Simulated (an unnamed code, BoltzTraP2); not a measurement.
# Carriers in NaGdS2

How do electrons and holes move in NaGdS2? Find the band edges, their curvature and the transport coefficients against doping.

Method: DFT PBEsol+U, scalar-relativistic, plane waves, PAW, in the unnamed code.

This is a report of a sequence of runs, with most program output left out.

### 1. Starting point

It takes space group R-3m (No. 166, trigonal). The conventional cell has a = 4.014 Å, b = 4.014 Å, c = 19.878 Å, α = 90.00°, β = 90.00°, γ = 120.00°. Nearest to Na lie 6 S at 2.93 Å. Nearest to Gd lie 6 S at 2.77 Å. Nearest to S lie 3 Gd at 2.77 Å and 3 Na at 2.93 Å. Farther neighbours and most contacts between anions are not listed.

### 2. A first look on a coarse mesh

A coarse mesh with broad smearing shows cheaply whether there is a gap and how far the cell is from rest, and whether the moments survive. The later settings follow from it.

input.yaml reads:

```yaml
crystal:
  lattice:
    - [2.0069, 1.158684, 6.626]
    - [-2.0069, 1.158684, 6.626]
    - [0.0, -2.317369, 6.626]
  atoms:
    - { symbol: Na, position: [1.0, 0.0, 0.0] }
    - { symbol: Gd, position: [0.5, 0.5, 0.5], spin: 7.0 }
    - { symbol: S, position: [0.24332, 0.24332, 0.24332] }
    - { symbol: S, position: [0.75668, 0.75668, 0.75668] }
kpoints:
  mp_grid: { grid: [6, 6, 6] }
hamiltonian:
  xc: pbesol
  hubbard: { sites: [{ species: Gd, l: f, u_eff: 6.0 }] }
scf:
  occupations: { method: gaussian, width: 0.05 }
output:
  forces: true
  stress: true
  eigenvalues: true
  populations: true
magnetization:
  spin_polarized: true
```

Started as:

```bash
dft run input.yaml --threads 2 --pin off --max-ram 5120MiB --backend cpu --events-out ev --progress --plain --runs-dir out
```

It took 3.1 s on 2 threads of AMD EPYC 9R45, shared host; peak memory 0.6 GiB.

This step gave:

| Item | Value |
| --- | --- |
| free energy | -12480.8751 eV |
| magnetization | 7.000 μB |
| absolute magnetization | 7.184 μB |
| site moments | -0.002626, 6.979, -0.03699, -0.03699 μB |
| pressure | -1.261 GPa |
| energy per atom | -3120.2188 eV |
| volume per atom | 23.11 Å³ |
| gap by spin | 1.843, 2.485 eV |
| VBM k | 0, 0, 0 |
| CBM k | 0, -0.5, -0.5 |
| gap on the ground-state mesh | 1.843 eV |
| direct gap on the ground-state mesh | 2.640 eV |

Site moment by atom:

| atom | site moment (μB) |
| --- | --- |
| Na1 | 0.00 |
| Gd2 | 6.98 |
| S3 | -0.04 |
| S4 | -0.04 |

Force by atom:

| atom | x (eV/Å) | y (eV/Å) | z (eV/Å) | size |
| --- | --- | --- | --- | --- |
| Na1 | 0.000 | 0.000 | 0.000 | 0.000 |
| Gd2 | 0.000 | 0.000 | 0.000 | 0.000 |
| S3 | 0.000 | 0.000 | -0.121 | 0.121 |
| S4 | 0.000 | 0.000 | 0.121 | 0.121 |

The cell starts stretched (-1.3 GPa), and the mesh shows a gap of 1.84 eV.

### 3. Run at the given cell

The cell keeps its given size, so that the results do not carry the functional's error in volume. The ions relax in it.

input.yaml reads:

```yaml
crystal:
  lattice:
    - [2.0069, 1.158684, 6.626]
    - [-2.0069, 1.158684, 6.626]
    - [0.0, -2.317369, 6.626]
  atoms:
    - { symbol: Na, position: [1.0, 0.0, 0.0] }
    - { symbol: Gd, position: [0.5, 0.5, 0.5], spin: 7.68 }
    - { symbol: S, position: [0.24332, 0.24332, 0.24332] }
    - { symbol: S, position: [0.75668, 0.75668, 0.75668] }
kpoints:
  mp_grid: { grid: [9, 9, 9] }
hamiltonian:
  xc: pbesol
  hubbard: { sites: [{ species: Gd, l: f, u_eff: 6.0 }] }
scf:
  occupations: { method: gaussian, width: 0.02 }
output:
  forces: true
  stress: true
  eigenvalues: true
  populations: true
  write_density: true
  write_potential: true
  elf: true
  volumetric_format: npy
magnetization:
  spin_polarized: true
relax:
  adjacent_minimum: "off"
  f_tol: 0.001
  max_steps: 60
```

The job ended after 22 s (2 threads; peak memory 0.86 GiB).

Relaxation path:

| step | energy less that of the first step (eV) | largest force component (eV/Å) |
| --- | --- | --- |
| 1 | 0.0000 | 0.1207 |
| 2 | 0.0010 | 0.1506 |
| 3 | -0.0018 | 0.0012 |
| 4 | -0.0018 | 0.0012 |
| 5 | -0.0018 | 0.0000 |

Relaxation step 2 was tried and not accepted.

The run keeps the 12 symmetry operations that it works with, so distortions that break them were not tested.

The atoms that moved most (Å):

| atom | dx | dy | dz | length |
| --- | --- | --- | --- | --- |
| S3 | 0.000 | 0.000 | -0.015 | 0.015 |
| S4 | 0.000 | 0.000 | 0.015 | 0.015 |

The relaxed structure:

```cif
data_structure
_symmetry_space_group_name_H-M 'P 1'
_symmetry_Int_Tables_number 1
_cell_length_a 7.0195
_cell_length_b 7.0195
_cell_length_c 7.0195
_cell_angle_alpha 33.225
_cell_angle_beta 33.225
_cell_angle_gamma 33.225
_cell_volume 92.45
loop_
_atom_site_label
_atom_site_type_symbol
_atom_site_fract_x
_atom_site_fract_y
_atom_site_fract_z
_atom_site_occupancy
Na1 Na 0.00000 0.00000 0.00000 1
Gd2 Gd 0.50000 0.50000 0.50000 1
S3 S 0.24256 0.24256 0.24256 1
S4 S 0.75744 0.75744 0.75744 1
```

This step gave:

```yaml
free_energy: -12480.8788 eV
absolute_magnetization: 7.183 μB
site_moments: -0.002562, 6.977, -0.03669, -0.03669 μB
pressure: -0.9619 GPa
energy_per_atom: -3120.2197 eV
gap_by_spin: 1.904, 2.548 eV
cbm_k: 0.1111, -0.4444, -0.4444
gap_on_the_ground_state_mesh: 1.904 eV
direct_gap_on_the_ground_state_mesh: 2.686 eV
```

Spin density in the ac plane of the conventional cell at fractional y = 0.333, with atoms of Na and Gd and S within 0.2 Å of it.

Ten even steps from '0' (-0.01 × 1e0 e/Å³) to '9' (8.21 × 1e0 e/Å³), each cell a mean:
```
00000000000000
00000000000000
00000000000000
00000001697200
00000001464100
00000000000000
00000000000000
00000000000000
00000000000000
00000000000000
00000000000000
00000000000000
00000000000000
00000000000000
00000000000000
00000000000000
00000000000000
00000000000000
00000000000000
00000000000000
00000000000000
00000000000000
00000000000000
00000000000000
```
Columns run along a (4.0 Å), rows up along c (19.9 Å), edges of the conventional cell, whose origin can differ from the input's. Atoms in or near the plane, at fractional coordinates: Na at (0.67, 0.33), Gd at (0.67, 0.83), S at (0.67, 0.58), S at (0.67, 0.09).

ELF in the ac plane of the conventional cell at fractional y = 0.333, with atoms of Na and Gd and S within 0.2 Å of it. It is the smooth field of the valence electrons, not physical close to the nuclei.

Ten even steps from '0' (0.01) to '9' (0.84), each cell a mean:
```
11111100000001
78887531000025
68886422333223
12321258878962
23432148878852
78987521122124
67776521000024
00000000000000
10000246788753
52015899867999
41014799645898
11111146788642
12221111111101
77777531000125
67886420000013
01211014545520
12332003545410
78887520000024
66666431000124
11221101222110
11111257888863
52014899534899
51014799988998
00000135666531
```
Columns run along a (4.0 Å), rows up along c (19.9 Å), edges of the conventional cell, whose origin can differ from the input's. Atoms in or near the plane, at fractional coordinates: Na at (0.67, 0.33), Gd at (0.67, 0.83), S at (0.67, 0.58), S at (0.67, 0.09).

Valence density in the ac plane of the conventional cell at fractional y = 0.333, with atoms of Na and Gd and S within 0.2 Å of it. It is the smooth field of the valence electrons, not physical close to the nuclei.

Ten steps, logarithmic in the rise over the least value, from '_' (0 e/Å³) to '@' (11 e/Å³), each cell a mean:
```
____________________________
..::::::....______________..
::::::::::....::--==--::::..
..........::==##@@@@@@##++--
..........::==**%%@@%%##++::
::::::::::......::::::......
....::......______________..
____________________________
____________....::::::....__
..______..::--==========--::
....__....::--========++==--
..::::::....::::------::::..
..::::::::..______________..
::::::::::....____________..
....::......______....____..
____________..++%%@@@@**::__
____________..==##@@%%++..__
..::::::....______________..
::::::::::....____________..
..::::::::....____________..
....::......::----------::::
....____..::==++==--==++==--
..______..::--==========--::
______________..........____
```
Columns run along a (4.0 Å), rows up along c (19.9 Å), edges of the conventional cell, whose origin can differ from the input's. Atoms in or near the plane, at fractional coordinates: Na at (0.67, 0.33), Gd at (0.67, 0.83), S at (0.67, 0.58), S at (0.67, 0.09).

### 4. Bands over the whole zone

A mesh of 18×18×18 points at fixed density shows where the extrema lie and feeds the interpolation.

input.yaml reads:

```yaml
crystal:
  lattice:
    - [2.0069000676, 1.1586841276, 6.6260000291]
    - [-2.0069000676, 1.1586841276, 6.6260000291]
    - [0.0, -2.3173687552, 6.6259999417]
  atoms:
    - { symbol: Na, position: [1.0, 0.0, 0.0] }
    - { symbol: Gd, position: [0.5, 0.5, 0.5], spin: 7.68 }
    - { symbol: S, position: [0.242561256, 0.242561256, 0.242561256] }
    - { symbol: S, position: [0.757438744, 0.757438744, 0.757438744] }
kpoints:
  mp_grid: { grid: [9, 9, 9] }
  band_path:
    path:
      - [[0.0, 0.0, 0.0], [0.5, 0.5, 0.5], [0.81294714, 0.18705286, 0.5]]
      - [[0.5, -0.18705286, 0.18705286], [0.5, 0.0, 0.0], [0.0, 0.0, 0.0], [0.34352643, -0.34352643, 0.0]]
      - [[0.65647357, 0.0, 0.34352643], [0.5, 0.0, 0.5], [0.0, 0.0, 0.0]]
    npoints: 8
hamiltonian:
  xc: pbesol
  hubbard: { sites: [{ species: Gd, l: f, u_eff: 6.0 }] }
scf:
  occupations: { method: gaussian, width: 0.01 }
  n_extra_bands: 10
output:
  eigenvalues: true
  populations: true
  boltztrap: { nscf_kmesh: [18, 18, 18] }
magnetization:
  spin_polarized: true
checkpoint:
  read: start.run
  write: ck
  compress: false
  write_wavefunctions: false
  write_every: 100000
```

Run time: 22 s. Hardware: 2 threads; peak memory 2 GiB; 43 s of CPU time.

Numbers from this step:

- free energy: -12480.8789 eV

The electronic bands at the labelled points (eV, zero at the Fermi level of the run; # counts the bands kept):

| point | up #4 | up #5 | up #6 | up #7 | down #4 | down #5 | down #6 | down #7 |
| --- | --- | --- | --- | --- | --- | --- | --- | --- |
| Γ | -1.05 | -0.95 | -0.95 | 2.10 | -1.29 | -1.16 | -1.16 | 2.77 |
| halfway | -1.68 | -1.01 | -1.01 | 2.12 | -1.87 | -1.21 | -1.21 | 2.80 |
| T | -2.43 | -1.06 | -1.06 | 2.14 | -2.63 | -1.26 | -1.26 | 2.83 |
| halfway | -2.23 | -2.00 | -1.39 | 2.04 | -2.17 | -2.00 | -1.48 | 2.31 |
| H2 | -2.66 | -2.27 | -1.90 | 2.40 | -2.60 | -2.21 | -1.85 | 2.68 |
| jump to H0 | -2.66 | -2.27 | -1.90 | 2.40 | -2.60 | -2.21 | -1.85 | 2.68 |
| halfway | -2.33 | -2.33 | -2.20 | 2.17 | -2.31 | -2.25 | -2.17 | 2.54 |
| L | -2.71 | -2.02 | -1.62 | 1.41 | -2.60 | -2.02 | -1.67 | 1.91 |
| halfway | -2.67 | -1.49 | -1.31 | 1.74 | -2.56 | -1.56 | -1.42 | 2.23 |
| Γ | -1.05 | -0.95 | -0.95 | 2.10 | -1.29 | -1.16 | -1.16 | 2.77 |
| halfway | -2.49 | -1.96 | -1.45 | 2.41 | -2.43 | -1.94 | -1.52 | 2.67 |
| S0 | -2.60 | -2.33 | -1.94 | 2.44 | -2.54 | -2.27 | -1.89 | 2.71 |
| jump to S2 | -2.60 | -2.33 | -1.94 | 2.44 | -2.54 | -2.27 | -1.89 | 2.71 |
| halfway | -2.42 | -2.32 | -1.70 | 1.50 | -2.39 | -2.24 | -1.72 | 1.85 |
| F | -2.37 | -1.75 | -1.75 | 0.92 | -2.27 | -1.84 | -1.80 | 1.36 |
| halfway | -2.65 | -1.51 | -1.29 | 1.68 | -2.54 | -1.57 | -1.38 | 2.13 |
| Γ | -1.05 | -0.95 | -0.95 | 2.10 | -1.29 | -1.16 | -1.16 | 2.77 |

No band crosses the Fermi level on this path.

### 5. Effective masses

Central differences along 13 directions give the curvature at each extremum. Two step lengths are used, which the caption names.

input.yaml, the sections that differ from step 4:

```yaml
kpoints:
  mp_grid: { grid: [9, 9, 9] }
output:
  eigenvalues: true
  populations: true
  eigenstates:
    kpoints:
      - [0.0, -0.5, -0.5]
      - [0.002555265, -0.502555265, -0.5]
      - [0.001475282, -0.498524718, -0.502950566]
      - [0.008436485, -0.491563515, -0.491563515]
      - [0.002850027, -0.500763663, -0.502086365]
      - [0.000763663, -0.502850027, -0.497913635]
      - [0.007772341, -0.495841349, -0.494034504]
      - [-0.004158651, -0.507772341, -0.505965496]
      [... 98 more points cut here ...]
# crystal, hamiltonian, scf, magnetization, checkpoint: as in step 4
```

Elapsed: 7.2 s, on 2 threads; peak memory 0.76 GiB; 14 s of CPU time.

Numbers from this step:

```yaml
gap: 1.873 eV
least_direct_gap_at_the_extrema: 2.672 eV
```

Principal masses from central differences at 0.008 and 0.03 1/Å; none where several bands meet, where no mass tensor could be fitted or where the gap at the point is too small for a parabola. Band extrema:

| band | point | k1 | k2 | k3 | valleys in the zone | degeneracy | E - E_VBM (eV) | direct gap there (eV) | m1 (m_e) | m2 (m_e) | m3 (m_e) | DOS mass of one valley (m_e) | conductivity mass (m_e) | non-parabolicity (1/eV) |
| --- | --- | --- | --- | --- | --- | --- | --- | --- | --- | --- | --- | --- | --- | --- |
| conduction | F | 0 | -0.5 | -0.5 | 3 | 1 | 1.873 | 2.672 | 0.294 | 0.465 | 1.84 | 0.632 | 0.492 | - |
| valence | Γ | 0 | 0 | 0 | 1 | 2 | 0 | 3.053 | - | - | - | - | - | - |

Cartesian directions of the cell. Directional masses, by row:

| band | point | branch from the edge | offset from the edge (eV) | m along 100 (m_e) | m along 010 (m_e) | m along 001 (m_e) | m along 110 (m_e) | m along 101 (m_e) | m along 011 (m_e) | m along 111 (m_e) |
| --- | --- | --- | --- | --- | --- | --- | --- | --- | --- | --- |
| conduction | F | 1 | 0 | 0.578 | 0.353 | 0.657 | 0.779 | 1.05 | 0.549 | 1.49 |
| valence | Γ | 1 | 0 | 0.795 | 0.794 | 3.13 | 0.794 | 1.27 | 1.43 | 0.994 |
| valence | Γ | 2 | 0 | 0.22 | 0.22 | 3.13 | 0.22 | 0.41 | 0.396 | 0.324 |
| valence | Γ | 3 | 0.0993 | - | - | 0.268 | - | 0.61 | 0.605 | 1.08 |

The band alignment (eV, zero at the valence-band maximum):

|  | energy (eV) |
| --- | --- |
| conduction F | 1.87 |
| valence Γ | 0.00 |
| valence Γ | 0.00 |
| valence Γ | -0.10 |

The refined gap is 1.873 eV, 31 meV under the value on the ground-state mesh, which misses an extremum. Spin–orbit coupling is left out, and with these heavy atoms it can move the edges and change the masses.

(Part 1 of 2 ends here.)

[Launcher and loader lines and one remark on files are left out of these logs.]

[Logs are printed without paths, hosts, clocks, repeated set-up lines and the standing remarks that a program may print on its own settings, such as how far it seeks lower states.]

[Hosts, paths, dates, database ids (printed as entryN), source tags and the programs' standing remarks are cut or masked in the printed files.]
